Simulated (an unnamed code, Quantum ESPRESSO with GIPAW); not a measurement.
**YSF: relaxing the structure ahead of an NMR calculation**

Shieldings are sensitive to bond lengths. How much do they change when the atoms of YSF are relaxed?

The geometry is computed with Quantum ESPRESSO with GIPAW 8.0dev (patched build); DFT, LDA, plane-wave PAW (pslibrary 1.0.0 recipes), relaxation.

### 1. Starting point

The structure is tetragonal, space group P4/nmm (No. 129). Conventional cell: a = 3.773 Å, b = 3.773 Å, c = 6.827 Å, α = 90.00°, β = 90.00°, γ = 90.00°. Nearest to Y lie 4 F at 2.44 Å and 5 S at 2.81 to 2.86 Å. S has 5 Y at 2.81 to 2.86 Å nearest. F has 4 Y at 2.44 Å nearest. Farther neighbours and most contacts between anions are not listed.

### 2. A first single point

A self-consistent run at fixed geometry supplies the density and the potential.

input.yaml reads:

```yaml
crystal:
  lattice:
    - [3.77298504, 0.0, 0.0]
    - [0.0, 3.77298504, 0.0]
    - [0.0, 0.0, 6.82666712]
  atoms:
    - { symbol: "Y", position: [0.5, 0.0, 0.77277198] }
    - { symbol: "Y", position: [0.0, 0.5, 0.22722802] }
    - { symbol: S, position: [0.5, 0.0, 0.35443281] }
    - { symbol: S, position: [0.0, 0.5, 0.64556719] }
    - { symbol: F, position: [0.5, 0.5, 0.0] }
    - { symbol: F, position: [0.0, 0.0, 0.0] }
kpoints:
  mp_grid: { grid: [5, 5, 3] }
scf:
  occupations: { method: fermi_dirac, width: 0.02 }
hamiltonian:
  xc: lda
output:
  forces: true
  stress: true
  efg: { quadrupole_moments_barn: { S: -0.0694 } }
```

Launch:

```bash
$ dft run input.yaml --threads 4 --pin off --max-ram 8192MiB --backend cpu --events-out ev --progress --plain --runs-dir out
```

Numbers of over 12 decimals in the logs are rounded to 6 here.

The log of the run:

```text
Y: output.efg is read without spin–orbit coupling, which moves field gradients at and beside such atoms by some per cent and up to a factor of two; PAW files take it under magnetization.noncollinear and magnetization.spin_orbit
Engine: dft, aarch64-unknown-linux-gnu
Pseudopotentials: kind: paw
Pseudopotential: Y, paw, valence charge 11, recommended cutoff 420 eV (normal), Y.paw
Pseudopotential: S, paw, valence charge 6, recommended cutoff 420 eV (normal), S.paw
Pseudopotential: F, paw, valence charge 7, recommended cutoff 420 eV (normal), F.paw
Functional definition: SPW92
  exchange = slater_x
  correlation = pw_c
Crystal: 6 atoms, lattice volume = 97.180 Å³
Basis set: ecut = 420 eV, 1887 PW (Γ)
Bands: 30, of which v1, the nominal top of the filled ones, is band 24 counted from 1 (23 counted from 0)
Symmetry: 16 space group operations
Space group: P4/nmm (ITA 129), of the structure as read, at distance tolerance 4.6e-5 Å
k-points: 12 of 75
Non-local potential: Y, projectors of the file, l = 0: 3, l = 1: 2, l = 2: 2, l = 3: 1
Non-local potential: S, projectors of the file, l = 0: 2, l = 1: 2, l = 2: 2
Non-local potential: F, projectors of the file, l = 0: 2, l = 1: 2, l = 2: 1
PAW form: soft (Blöchl's): semilocal exchange-correlation on the pseudo side does not see the compensation charge
PAW frozen core: Y, regenerated for the run's functional, and the local potential with it (the file was generated under x = pbe(κ = 0.804, μ = 0.219515), c = pbe(β = 0.066725))
PAW frozen core: S, regenerated for the run's functional, and the local potential with it (the file was generated under x = pbe(κ = 0.804, μ = 0.219515), c = pbe(β = 0.066725))
PAW frozen core: F, regenerated for the run's functional, and the local potential with it (the file was generated under x = pbe(κ = 0.804, μ = 0.219515), c = pbe(β = 0.066725))
PAW one-centre angular grid: Y, 590 points (default); XC on 64 Gauss nodes
PAW one-centre angular grid: S, 110 points (default); XC on 64 Gauss nodes
PAW one-centre angular grid: F, 110 points (default); XC on 64 Gauss nodes
Initial density: superposition of atomic densities (neutral atoms: chi_scale 0, normalization atom), corrected by the library's trained network
Initial wavefunctions: pseudopotential atomic-orbital guess
Functional: x = slater, c = lda
SCF iter   1: F=—  HF=-10830.926756 eV  |F-HF|=—  |Δ(HF+E_count)|=         —  Δρ=1.47e-2  dr2=1.65e-1  ethr=1.77e-3  ⟨swp⟩=6.2  Hψ=1599  notcnv=0
preconditioner: auto → Resta (q_TF=auto, 2.426 Å⁻¹)  ε∞=3.7  [insulator: Δε(μ)=1.056 eV  Ē_g=15.307 eV  σ=0.020 eV  W_gap=1.00  n_scr=20 (ndim 8)  ℏωp=25.0 eV  f_vac=0.000  D(μ)=0.00/eV (n_scr^D=0)  ε∞_Penn≈3.7]
SCF iter   2: F=—  HF=-10830.885575 eV  |F-HF|=—  |Δ(HF+E_count)|=   4.12e-2  Δρ=5.05e-3  dr2=1.19e-2  ethr=3.44e-4  ⟨swp⟩=2.0  Hψ=765  notcnv=0  defer=18
SCF iter   3: F=—  HF=-10830.883077 eV  |F-HF|=—  |Δ(HF+E_count)|=   2.50e-3  Δρ=2.15e-3  dr2=2.67e-3  ethr=2.49e-5  ⟨swp⟩=2.0  Hψ=549  notcnv=0  defer=6
automatic band count: iteration 3 solves 29 bands in place of 30: the levels show a gap, and the empty bands left out lie too high to hold charge; the band table lists the bands solved (type scf.n_extra_bands for more)
SCF iter   4: F=—  HF=-10830.882678 eV  |F-HF|=—  |Δ(HF+E_count)|=   3.98e-4  Δρ=9.60e-4  dr2=8.75e-4  ethr=5.56e-6  ⟨swp⟩=1.0  Hψ=342  notcnv=0  defer=6
SCF iter   5: F=—  HF=-10830.882501 eV  |F-HF|=—  |Δ(HF+E_count)|=   1.77e-4  Δρ=1.98e-4  dr2=4.22e-5  ethr=1.82e-6  ⟨swp⟩=2.0  Hψ=414  notcnv=0  defer=6
SCF iter   6: F=—  HF=-10830.882500 eV  |F-HF|=—  |Δ(HF+E_count)|=   9.93e-7  Δρ=2.09e-5  dr2=6.91e-7  ethr=8.80e-8  ⟨swp⟩=2.0  Hψ=414  notcnv=0  defer=6
SCF iter   7: F=-10830.882500 eV  HF=-10830.882500 eV  |F-HF|=2.79e-9  |Δ(HF+E_count)|=   4.80e-8  Δρ=2.97e-6  dr2=7.01e-9  ethr=2.08e-10  ⟨swp⟩=4.0  Hψ=1236  notcnv=0
SCF 1 converged in 7 iterations: F = -10830.882500 eV  dr2 = 7.01e-9
[...]
SCF converged after 7 iterations
Free energy (F): -10830.882500 eV
Harris-Foulkes:  -10830.882500 eV  (|F-HF|=2.79e-9)
Internal energy: -10830.882500 eV  (E = F + TS)
E sigma→0 (E₀):  -10830.882500 eV
Fermi energy:    9.951144 eV
--- Per-component energies (eV) ---
  E_band       = -209.360350
  E_kinetic    = 1236.887659
  E_local      = -2559.654278  (includes V_loc(G=0)·N_el)
  E_nonlocal   = 316.349947
  E_hartree    = 917.208596
  E_xc         = -696.112466
  E_vxc        = -779.945341  (∫ρ·V_xc dr)
  E_paw        = -6960.814244  (= ΣΔE_a)
  E_vpaw       = -257.417777  (= ΣTr[D̂ρ^β])
  E_aug_tail   = 0.004063  (compensation charges beyond the density's cutoff)
  E_ewald      = -3085.943847
  E_core_change = 1.192070  (= ΣΔE_core)
  E_smearing   = -0.000000  (= −TS)
  E_closure    = -0.000000  (closes the sum)
  Σ components = -10830.882500   (vs F -10830.882500, Δ=0.00e0)
--- Forces (eV/Å), atoms counted from 1 ---
  atom   1  Y      0.00000000     0.00000000     0.18386572
  atom   2  Y      0.00000000     0.00000000    -0.18386572
  atom   3  S      0.00000000     0.00000000     0.06947436
  atom   4  S      0.00000000     0.00000000    -0.06947436
  atom   5  F      0.00000000     0.00000000    -0.00000000
  atom   6  F      0.00000000     0.00000000     0.00000000
  max |Σ_I F_I| component: 8.67e-18 eV/Å
--- Stress (GPa, compression-positive) ---
       -6.344740       0.000000       0.000000
        0.000000      -6.344740       0.000000
        0.000000       0.000000      -6.404382
  P = ⅓ Tr σ = -6.3646 GPa (-63.646 kbar)
--- PAW observables at the nuclei: V_zz in 10²¹ V/m², potentials from the cell's mean, atoms counted from 1 ---
  atom   1  Y  V_zz =    +2.344712   η = 0.0000   by run symmetry: allowed
            electrostatic potential = -5715.407672 V   contact ρ = none
  atom   2  Y  V_zz =    +2.344712   η = 0.0000   by run symmetry: allowed
            electrostatic potential = -5715.407672 V   contact ρ = none
  atom   3  S  V_zz =    -2.756450   η = 0.0000   by run symmetry: allowed   C_q = +4.6256 MHz
            electrostatic potential = -1637.750047 V   contact ρ = none
  atom   4  S  V_zz =    -2.756450   η = 0.0000   by run symmetry: allowed   C_q = +4.6256 MHz
            electrostatic potential = -1637.750047 V   contact ρ = none
  atom   5  F  V_zz =    +1.734639   η = 0.0000   by run symmetry: allowed
            electrostatic potential = -740.300333 V   contact ρ = none
  atom   6  F  V_zz =    +1.734639   η = 0.0000   by run symmetry: allowed
            electrostatic potential = -740.300333 V   contact ρ = none
```

It took 1.1 s on 4 threads of Arm Neoverse V2, shared host; peak memory 0.4 GiB; 2.9 s of CPU time.

In the SCF lines HF is the Harris–Foulkes energy and dr2 the Hartree energy of the density residual, in eV; the loop may stop once dr2 is under the threshold and the program's other checks hold. Hψ counts applications of the Hamiltonian.

| Quantity | Value |
| --- | --- |
| free energy | -10830.8825 eV |
| Fermi energy | 9.951 eV |
| gap by band count | 1.167 eV |
| electrons | 48 |
| symmetry operations | 16 |
| pressure | -6.365 GPa |

The largest force, 0.18 eV/Å, shows that the atoms would still move at this level, mesh and basis. At -6.4 GPa the cell is away from the equilibrium volume of this level: left free, it would shrink.

[end of part 1 of 2]

[Banner, clock, file and message-heading lines were taken out of the pw.x and gipaw.x logs.]

[Logs are printed without paths, hosts, clocks, repeated set-up lines and the standing remarks that a program may print on its own settings, such as how far it seeks lower states.]

[Hosts, paths, dates, database ids (printed as entryN), source tags and the programs' standing remarks are cut or masked in the printed files.]
